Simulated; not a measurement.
# The substitutional impurity W_C in C (Fd-3m) at charge −1

How does the lattice of C (Fd-3m) respond to W_C at charge −1, and which states lie at the filling edge? The model is a cell of 128 host atoms with 1 C taken out and 1 W put in.

Main program and level: unnamed code; plane-wave PAW DFT, PBEsol; relaxation and single points of a defect supercell at fixed charge in a uniform background.

### 1. The structure

The cell holds 128 atoms: 127 C and 1 W. Cell: a = 10.052 Å, b = 10.052 Å, c = 10.052 Å, α = 60.0°, β = 60.0°, γ = 60.0°. It derives from C (space group Fd-3m). Nearest the centre at fractional (0.500, 0.500, 0.500): W85 at 0.00 Å, C86 at 1.54 Å, C54 at 1.54 Å, C78 at 1.54 Å, C84 at 1.54 Å, C53 at 2.51 Å, C55 at 2.51 Å, C83 at 2.51 Å. The cell carries charge −1.

The host's dielectric constants go in as inputs: 5.87 for the electrons alone, 5.87 with the ions, from a response run on this crystal (DFPT, PBEsol) at that run's own cell.

The cell's shortest repeat is 10.1 Å.

Spin is on, and the cell's moment is fixed at 1 μB.

### 2. Geometry, PBEsol

Each atom starts 0.05 Å or so off its site in a random direction: a symmetric start keeps its symmetry, and would miss off-centre moves and Jahn–Teller distortions. Forces are taken at one point at (¼, ¼, ¼). The cell holds 1 electron more than the neutral one, with a uniform background that keeps it neutral on the whole. The electron count is odd, so at least one spin is unpaired; this run locks the moment at 1 μB.

qm1_M1.relax/input.yaml reads:

```yaml
crystal:
  lattice:
    - [0.0, 1.77688093, 1.77688093]
    - [1.77688093, 0.0, 1.77688093]
    - [1.77688093, 1.77688093, 0.0]
  atoms:
    - { symbol: C, position: [0.0, 0.0, 0.0] }
    - { symbol: C, position: [0.25, 0.25, 0.25] }
  supercell: [4, 4, 4]
  defects: [{ substitution: { at: 84, symbol: W } }]
total_charge: -1
basis:
  ecutwfc: 420
  xc_grid: 2
hamiltonian:
  xc: pbesol
  pseudopotentials: { kind: paw, paw: { folder: soft_1 }, xc_functional: pbe }
kpoints:
  mp_grid: { grid: [1, 1, 1], shift: [0.25, 0.25, 0.25] }
magnetization:
  spin_polarized: true
  initial_magnetization: 1
  spin_locking: { lock_magnetization: hard }
scf:
  occupations: { method: fixed }
  max_iter: 100
output:
  forces: true
  charged_corrections: { epsilon: 5.87, static_epsilon: 5.87 }
relax:
  f_tol: 0.02
  max_steps: 80
  random_displacement: { amplitude: 0.05, seed: 1999 }
checkpoint:
  write: "../qm1_M1.relax.run"
  compress: false
  write_wavefunctions: true
  write_every: 100000
```

The run is started by

```console
> dft run input.yaml --threads 4 --pin off --max-ram 7536MiB --backend cpu --events-out ev --progress --plain --runs-dir out
```

Numbers of over 12 decimals in the logs are rounded to 6 here.

Output:

```text
[... repeated set-up lines and file paths are left out, and long positions are rounded to six places ...]
Engine: dft, aarch64-unknown-linux-gnu
Pseudopotentials: kind: paw
Pseudopotential: C, paw, valence charge 4, recommended cutoff 420 eV (normal), soft_1/C.paw
Pseudopotential: W, paw, valence charge 14, recommended cutoff 420 eV (normal), soft_1/W.paw
Functional definition: PBEsol
  exchange = pbesol_x
  correlation = pbesol_c
Crystal: 128 atoms, lattice volume = 718.100 Å³
Basis set: ecut = 420 eV, 14163 PW (Γ), exchange–correlation on 144×144×144 points (8 copies of the dense FFT grid, shifted against one another)
Bands: 390, of which v1, the nominal top of the filled ones, is band 262 counted from 1 (261 counted from 0)
Symmetry: 1 space group operations
k-points: 1
Non-local potential: C, projectors of the file, l = 0: 2, l = 1: 2, l = 2: 1
Non-local potential: W, projectors of the file, l = 0: 3, l = 1: 2, l = 2: 2, l = 3: 1
PAW form: soft (Blöchl's): semilocal exchange-correlation on the pseudo side does not see the compensation charge
PAW frozen core: C, regenerated for the run's functional, and the local potential with it (the file was generated under x = pbe(κ = 0.804, μ = 0.219515), c = pbe(β = 0.066725))
PAW frozen core: W, regenerated for the run's functional, and the local potential with it (the file was generated under x = pbe(κ = 0.804, μ = 0.219515), c = pbe(β = 0.066725))
PAW one-centre angular grid: C, 110 points (default); XC on 64 Gauss nodes
PAW one-centre angular grid: W, 590 points (default); XC on 64 Gauss nodes
Initial density: superposition of atomic densities (chi_scale 0.1, normalization cell)
Starting moments: Σ|m| = 1 μB on 128 of 128 sites
Initial wavefunctions: pseudopotential atomic-orbital guess
Functional: x = pbesol(κ = 0.804, μ = 0.123457), c = pbesol(β = 0.046)
SCF iter   1: F=—  HF=-41572.805476 eV  |F-HF|=—  |Δ(HF+E_count)|=         —  Δρ=7.30e-2 (↑7.30e-2 ↓7.27e-2)  dr2=1.21e2  dr2_m=1.29e-1  M=1.000 μB ∫|m|=1.004 μB  β_m=0.30  ethr=3.10e-3  ⟨swp⟩=4.0  Hψ=2636  notcnv=0  defer=240
preconditioner: auto → Resta (q_TF=auto, 2.588 Å⁻¹)  ε∞=4.4  [insulator: Δε(μ)=0.018 eV  Ē_g=17.153 eV  n_scr=180 (ndim 8)  ℏωp=31.4 eV  f_vac=0.000  ε∞_Penn≈4.4]
spin=Collinear: Resta preconditioning applied to the charge; magnetization (m = ρ↑ − ρ↓) channel mixes plain (no charge-response kernel on spin).
SCF iter   2: F=—  HF=-41551.057525 eV  |F-HF|=—  |Δ(HF+E_count)|=    2.17e1  Δρ=5.25e-2 (↑5.23e-2 ↓5.25e-2)  dr2=5.98e1  dr2_m=1.13e-1  M=1.000 μB ∫|m|=1.012 μB  β_m=0.65  ethr=3.10e-3  ⟨swp⟩=3.5  Hψ=1399  notcnv=0  defer=239
SCF iter   3: F=—  HF=-41528.981760 eV  |F-HF|=—  |Δ(HF+E_count)|=    2.21e1  Δρ=1.91e-2 (↑5.88e-3 ↓1.91e-2)  dr2=2.58e0  dr2_m=4.77e-1  M=1.000 μB ∫|m|=1.104 μB  β_m=0.59  ethr=3.10e-3  ⟨swp⟩=3.0  Hψ=1343  notcnv=0  defer=251
SCF iter   4: F=—  HF=-41528.669334 eV  |F-HF|=—  |Δ(HF+E_count)|=   3.12e-1  Δρ=6.85e-3 (↑2.93e-3 ↓6.85e-3)  dr2=3.14e-1  dr2_m=6.16e-2  M=1.000 μB ∫|m|=1.089 μB  β_m=0.75  ethr=4.93e-4  ⟨swp⟩=2.0  Hψ=1323  notcnv=0  defer=253
SCF iter   5: F=—  HF=-41528.748602 eV  |F-HF|=—  |Δ(HF+E_count)|=   7.93e-2  Δρ=7.64e-3 (↑1.12e-3 ↓7.64e-3)  dr2=3.52e-1  dr2_m=8.64e-2  M=1.000 μB ∫|m|=1.095 μB  β_m=0.58  ethr=6.01e-5  ⟨swp⟩=3.0  Hψ=1073  notcnv=0  defer=253
SCF iter   6: F=—  HF=-41528.729431 eV  |F-HF|=—  |Δ(HF+E_count)|=   1.92e-2  Δρ=1.80e-3 (↑6.58e-4 ↓1.80e-3)  dr2=2.22e-2  dr2_m=3.95e-3  M=1.000 μB ∫|m|=1.096 μB  β_m=0.73  ethr=6.01e-5  ⟨swp⟩=2.0  Hψ=811  notcnv=0  defer=253
SCF iter   7: F=—  HF=-41528.731750 eV  |F-HF|=—  |Δ(HF+E_count)|=   2.32e-3  Δρ=1.60e-3 (↑2.08e-4 ↓1.60e-3)  dr2=1.27e-2  dr2_m=4.09e-3  M=1.000 μB ∫|m|=1.091 μB  β_m=0.66  ethr=4.24e-6  ⟨swp⟩=2.5  Hψ=1197  notcnv=0  defer=253
SCF iter   8: F=—  HF=-41528.731827 eV  |F-HF|=—  |Δ(HF+E_count)|=   7.73e-5  Δρ=5.70e-4 (↑6.59e-5 ↓5.70e-4)  dr2=1.65e-3  dr2_m=5.29e-4  M=1.000 μB ∫|m|=1.092 μB  β_m=0.83  ethr=2.42e-6  ⟨swp⟩=2.5  Hψ=1066  notcnv=0  defer=240
SCF iter   9: F=—  HF=-41528.731172 eV  |F-HF|=—  |Δ(HF+E_count)|=   6.55e-4  Δρ=1.33e-4 (↑1.60e-5 ↓1.33e-4)  dr2=9.61e-5  dr2_m=2.95e-5  M=1.000 μB ∫|m|=1.093 μB  β_m=0.82  ethr=3.15e-7  ⟨swp⟩=2.5  Hψ=925  notcnv=0  defer=239
SCF iter  10: F=—  HF=-41528.731170 eV  |F-HF|=—  |Δ(HF+E_count)|=   1.87e-6  Δρ=2.68e-5 (↑3.70e-6 ↓2.68e-5)  dr2=4.18e-6  dr2_m=1.24e-6  M=1.000 μB ∫|m|=1.092 μB  β_m=0.85  ethr=1.91e-9  ⟨swp⟩=2.5  Hψ=2375  notcnv=0
SCF iter  11: F=—  HF=-41528.731170 eV  |F-HF|=—  |Δ(HF+E_count)|=   9.78e-8  Δρ=8.83e-6 (↑1.12e-6 ↓8.83e-6)  dr2=4.28e-7  dr2_m=1.34e-7  M=1.000 μB ∫|m|=1.092 μB  β_m=0.86  ethr=8.00e-10  ⟨swp⟩=3.5  Hψ=1583  notcnv=0
SCF iter  12: F=-41528.731170 eV  HF=-41528.731170 eV  |F-HF|=1.56e-8  |Δ(HF+E_count)|=   6.67e-9  Δρ=2.46e-6 (↑4.31e-7 ↓2.46e-6)  dr2=3.50e-8  dr2_m=1.01e-8  M=1.000 μB ∫|m|=1.092 μB  ethr=8.18e-11  ⟨swp⟩=2.5  Hψ=1313  notcnv=0
SCF 1 converged in 12 iterations: F = -41528.731170 eV  dr2 = 3.50e-8
  greatest PAW one-centre occupation: 1.001 electrons in one spin orbital (limit 2), on the W atom at site 84 (counted from 0), in its partial waves of l = 1
relax step   1: F+E_penalty+E_count = -41528.73117036 eV  Δ(F+E_penalty+E_count) = +0.000e0 eV  max|allowed force component| = 2.002e1 eV/Å  Δτ_max = 0.0000 Å  (12 SCF iters, dr2 threshold 1.00e-5 eV, accepted)
[... the SCF cycles and remarks between the steps are left out from here to the last step ...]
relax step   2: F+E_penalty+E_count = -41546.63745272 eV  Δ(F+E_penalty+E_count) = -1.791e1 eV  max|allowed force component| = 6.433e0 eV/Å  Δτ_max = 0.1950 Å  (10 SCF iters, dr2 threshold 1.00e-4 eV, accepted)
relax step   3: F+E_penalty+E_count = -41550.12015707 eV  Δ(F+E_penalty+E_count) = -3.483e0 eV  max|allowed force component| = 3.610e-1 eV/Å  Δτ_max = 0.1473 Å  (7 SCF iters, dr2 threshold 1.00e-4 eV, accepted)
relax step   4: F+E_penalty+E_count = -41550.10471164 eV  Δ(F+E_penalty+E_count) = +1.545e-2 eV  max|allowed force component| = 7.369e-1 eV/Å  Δτ_max = 0.0502 Å  (6 SCF iters, dr2 threshold 8.14e-6 eV, rejected (line search))
relax step   5: F+E_penalty+E_count = -41550.15281844 eV  Δ(F+E_penalty+E_count) = -3.266e-2 eV  max|allowed force component| = 6.390e-2 eV/Å  Δτ_max = 0.0141 Å  (9 SCF iters, accepted)
relax step   6: F+E_penalty+E_count = -41550.15275916 eV  Δ(F+E_penalty+E_count) = +5.928e-5 eV  max|allowed force component| = 8.073e-2 eV/Å  Δτ_max = 0.0082 Å  (8 SCF iters, rejected (line search))
relax step   7: F+E_penalty+E_count = -41550.15413754 eV  Δ(F+E_penalty+E_count) = -1.319e-3 eV  max|allowed force component| = 8.442e-3 eV/Å  Δτ_max = 0.0040 Å  (6 SCF iters, accepted)
relax step   8: F+E_penalty+E_count = -41550.15415130 eV  Δ(F+E_penalty+E_count) = -1.376e-5 eV  max|allowed force component| = 3.542e-3 eV/Å  Δτ_max = 0.0007 Å  (7 SCF iters, accepted)
SCF iter   1: F=—  HF=-41550.154154 eV  |F-HF|=—  |Δ(HF+E_count)|=         —  Δρ=2.53e-5 (↑1.01e-5 ↓2.53e-5)  dr2=3.68e-6  dr2_m=9.93e-7  M=1.000 μB ∫|m|=1.122 μB  β_m=0.30  ethr=3.95e-9  ⟨swp⟩=5.0  Hψ=2008  notcnv=0  defer=244
SCF iter   2: F=—  HF=-41550.154154 eV  |F-HF|=—  |Δ(HF+E_count)|=   2.28e-7  Δρ=1.55e-5 (↑7.19e-6 ↓1.55e-5)  dr2=1.39e-6  dr2_m=3.91e-7  M=1.000 μB ∫|m|=1.122 μB  β_m=0.54  ethr=7.03e-10  ⟨swp⟩=2.0  Hψ=1061  notcnv=0  defer=244
iter 3 did not close the SCF: its close was put off for a magnetic moment that had not settled (scf_convergence_deferred on its scf_iter line)
SCF iter   3: F=-41550.154154 eV  HF=-41550.154154 eV  |F-HF|=5.08e-9  |Δ(HF+E_count)|=   6.64e-8  Δρ=4.41e-6 (↑1.66e-6 ↓4.41e-6)  dr2=9.21e-8  dr2_m=3.93e-8  M=1.000 μB ∫|m|=1.122 μB  β_m=0.61  ethr=1.91e-11  ⟨swp⟩=3.0  Hψ=2377  notcnv=0
iter 4 did not close the SCF: its close was put off for a magnetic moment that had not settled (scf_convergence_deferred on its scf_iter line)
SCF iter   4: F=-41550.154154 eV  HF=-41550.154154 eV  |F-HF|=1.75e-9  |Δ(HF+E_count)|=   1.82e-8  Δρ=2.19e-6 (↑4.63e-7 ↓2.19e-6)  dr2=2.18e-8  dr2_m=9.78e-9  M=1.000 μB ∫|m|=1.122 μB  β_m=0.80  ethr=1.76e-11  ⟨swp⟩=2.0  Hψ=1854  notcnv=0
iter 5 did not close the SCF: its close was put off for a magnetic moment that had not settled (scf_convergence_deferred on its scf_iter line)
SCF iter   5: F=-41550.154154 eV  HF=-41550.154154 eV  |F-HF|=1.80e-9  |Δ(HF+E_count)|=   4.95e-9  Δρ=1.14e-6 (↑1.52e-7 ↓1.14e-6)  dr2=6.60e-9  dr2_m=2.32e-9  M=1.000 μB ∫|m|=1.122 μB  β_m=0.90  ethr=4.17e-12  ⟨swp⟩=1.0  Hψ=1849  notcnv=0
SCF iter   6: F=-41550.154154 eV  HF=-41550.154154 eV  |F-HF|=6.55e-11  |Δ(HF+E_count)|=  2.47e-10  Δρ=1.43e-7 (↑4.20e-8 ↓1.43e-7)  dr2=1.55e-10  dr2_m=3.39e-11  M=1.000 μB ∫|m|=1.122 μB  ethr=1.26e-12  ⟨swp⟩=1.0  Hψ=1852  notcnv=0
SCF 9 converged in 6 iterations: F = -41550.154154 eV  dr2 = 1.55e-10
relax step   9: F+E_penalty+E_count = -41550.15415412 eV  Δ(F+E_penalty+E_count) = -2.825e-6 eV  max|allowed force component| = 2.357e-3 eV/Å  Δτ_max = 0.0003 Å  (6 SCF iters, accepted)
NSCF: frozen V_eff on 1 k-points
the band table was solved once a step of the walk had ended and its energy, with any forces and stress, was formed, with the checks that follow a solve (3688 applications of the Hamiltonian). They found nothing against the state; [...]
SCF converged after 6 iterations
Stability checked in part: among states of this total moment the steps that led to this state did not find it unstable. No probe was made; neither looks for a lower state of another moment (fixed_total_moment; see scf.lower_state_search)
Magnetization: 1.0000 μB (262.0000 up, 261.0000 down)
Absolute magnetization: 1.1230 μB (∫|ρ↑−ρ↓|, with the PAW one-centre terms)
Spin contamination: 0.0031 ħ² per cell (⟨S²⟩ above its minimum at these occupations)
Per-site moments (μB) at R_I (Å): [(-4.979552000211113e-7, 0.634473), (-4.0482936861883776e-5, 0.634021), (-3.3017297185622003e-5, 0.634026), [... 125 left out ...]
Free energy (F): -41550.154154 eV
Harris-Foulkes:  -41550.154154 eV  (|F-HF|=6.55e-11)
Internal energy: -41550.154154 eV  (E = F + TS)
E sigma→0 (E₀):  -41550.154154 eV
Fermi energy:    17.056375 (↑ 16.825370, ↓ 17.056375) eV
--- Per-component energies (eV) ---
  E_band       = 2300.658659
  E_kinetic    = 11969.083110
  E_local      = -7776.678156  (includes V_loc(G=0)·N_el)
  E_nonlocal   = 2909.816947
  E_hartree    = 2054.662611
  E_xc         = -6326.213428
  E_vxc        = -7741.204253  (∫ρ·V_xc dr)
  E_paw        = -20664.043513  (= ΣΔE_a)
  E_vpaw       = -1169.686925  (= ΣTr[D̂ρ^β])
  E_aug_tail   = 0.002755  (compensation charges beyond the density's cutoff)
  E_ewald      = -23719.686101
  E_core_change = 2.901620  (= ΣΔE_core)
  E_smearing   = -0.000000  (= −TS)
  E_closure    = 0.000000  (closes the sum)
  E_deformation_potential = -22.309703  (in the stress; not in F)
  Σ components = -41550.154154   (vs F -41550.154154, Δ=0.00e0)
--- Forces (eV/Å), atoms counted from 1 ---
  atom   1  C     -0.00017614    -0.00002152    -0.00008212
  atom   2  C     -0.00018891     0.00002729     0.00007884
  [... 50 atoms left out ...]
  atom  53  C      0.00005674     0.00015967     0.00035604
  atom  54  C     -0.00036704     0.00235688     0.00018706
  atom  55  C      0.00002975    -0.00129217     0.00014335
  [... 5 atoms left out ...]
  atom  61  C      0.00152407    -0.00172201    -0.00115195
  [... 16 atoms left out ...]
  atom  78  C      0.00121220    -0.00054906    -0.00049546
  atom  79  C      0.00015949    -0.00018495     0.00015455
  [... 4 atoms left out ...]
  atom  84  C     -0.00175700    -0.00104086     0.00074001
  atom  85  W     -0.00042445     0.00001143     0.00096939
  atom  86  C     -0.00019175     0.00061011    -0.00026296
  atom  87  C      0.00021950     0.00004261     0.00037303
  [... 41 atoms left out ...]
  max |Σ_I F_I| component: 2.44e-6 eV/Å
--- Charged-cell corrections in eV (Makov–Payne, q = -1.000 e, ε = 5.870) ---
  F (periodic)     = -41550.154154  (uncorrected; the corrections below are reported, never added to it)
  E_corr1          = +0.395605  (monopole, q²α_M/2εL)
  F Makov-Payne    = -41549.758549  (F + E_corr1; no measured alignment; for a localised charge, not one spread in a band: unchecked)
  no potential alignment in this run, which stands beside a crystal: run the host's input off dft write-host-input, and read the two finished runs by dft place-levels (neither reads a slab, a wire or a sheet, whose cell leaves a vacuum)
--- Band table (eV) ---
  k-point 0 ↑: bands = ["-56.0318", "-21.4175", "-20.8599", "-20.8417", [... 382 left out ...] "24.6982", "24.8153", "24.8227", "24.8239"]
  k-point 0 ↓: bands = ["-55.7475", "-20.8075", "-20.5887", "-20.5857", [... 382 left out ...] "24.7033", "24.8260", "24.8280", "24.8324"]
--- Relaxed structure (9 steps of the walk, 7 accepted, 0 SCFs on fresh bases) ---
  F+E_penalty+E_count = -41550.15415412 eV   max|allowed force component| = 2.357e-3 eV/Å
  atoms:
    - { symbol: C, position: [-7.3279903114483e-5, -8.32410380800494e-5, -0.000326] }
    - { symbol: C, position: [0.062418, 0.062604, 0.062168] }
    [... 50 atoms left out ...]
    - { symbol: C, position: [0.241392, 0.501911, 0.500708] }
    - { symbol: C, position: [0.273592, 0.575223, 0.574787] }
    - { symbol: C, position: [0.243935, 0.500749, 0.753578] }
    [... 5 atoms left out ...]
    - { symbol: C, position: [0.242104, 0.754990, 0.500443] }
    [... 16 atoms left out ...]
    - { symbol: C, position: [0.575280, 0.275327, 0.575022] }
    - { symbol: C, position: [0.501731, 0.242282, 0.754631] }
    [... 4 atoms left out ...]
    - { symbol: C, position: [0.575031, 0.575211, 0.273397] }
    - { symbol: W, position: [0.499317, 0.501767, 0.499134] }
    - { symbol: C, position: [0.575781, 0.574834, 0.575520] }
    - { symbol: C, position: [0.502192, 0.500863, 0.754950] }
    [... 41 atoms left out ...]
```

Run time: 4.8 min. Hardware: 4 threads of Arm Neoverse V2, shared host; peak memory 3.4 GiB; 19 min of CPU time.

The steps of the relaxation:

| step | energy less that of the first step (eV) | largest force component (eV/Å) |
| --- | --- | --- |
| 1 | 0.0000 | 20.0214 |
| 2 | -17.9063 | 6.4327 |
| 3 | -21.3890 | 0.3610 |
| 4 | -21.3735 | 0.7369 |
| 5 | -21.4216 | 0.0639 |
| 6 | -21.4216 | 0.0807 |
| 7 | -21.4230 | 0.0084 |
| 8 | -21.4230 | 0.0035 |
| 9 | -21.4230 | 0.0024 |

Relaxation steps 4, 6 were tried and not accepted.

The atoms that moved most (Å, from the sites as typed, ahead of the random displacement, the mean shift of all atoms taken out):

| atom | dx | dy | dz | length |
| --- | --- | --- | --- | --- |
| C86 | 0.182 | 0.189 | 0.183 | 0.320 |
| C54 | 0.180 | -0.187 | -0.186 | 0.319 |
| C84 | -0.185 | -0.186 | 0.180 | 0.318 |
| C78 | -0.173 | 0.182 | -0.173 | 0.305 |
| C53 | 0.021 | -0.054 | -0.047 | 0.074 |
| C83 | -0.047 | -0.054 | 0.021 | 0.074 |
| C117 | 0.022 | 0.053 | 0.044 | 0.072 |
| C87 | 0.044 | 0.053 | 0.022 | 0.072 |

The largest force component ends at 0.0024 eV/Å, within the tolerance of 0.02 eV/Å. The energy fell by 21.42 eV, counted from the randomly displaced start.

Neighbours of W85 at the end:

| atom | distance (Å) |
| --- | --- |
| C54 | 1.853 |
| C84 | 1.853 |
| C86 | 1.854 |
| C78 | 1.858 |
| C93 | 2.555 |
| C55 | 2.562 |
| C115 | 2.563 |
| C61 | 2.566 |
| C91 | 2.566 |
| C77 | 2.574 |
| C87 | 2.581 |
| C117 | 2.582 |
| C53 | 2.584 |
| C83 | 2.584 |
| C79 | 2.588 |
| C109 | 2.589 |

[end of part 1 of 2]

[Logs are printed without paths, hosts, clocks, repeated set-up lines and the standing remarks that a program may print on its own settings, such as how far it seeks lower states.]

[Hosts, paths, dates, database ids (printed as entryN), source tags and the programs' standing remarks are cut or masked in the printed files.]

[A defect's name tells the site on which it was built; relaxed atoms can leave that site.]

[For some hosts the program warned that the k-mesh of the response run may be too coarse for force constants and the static dielectric constant; such warnings are not shown here.]
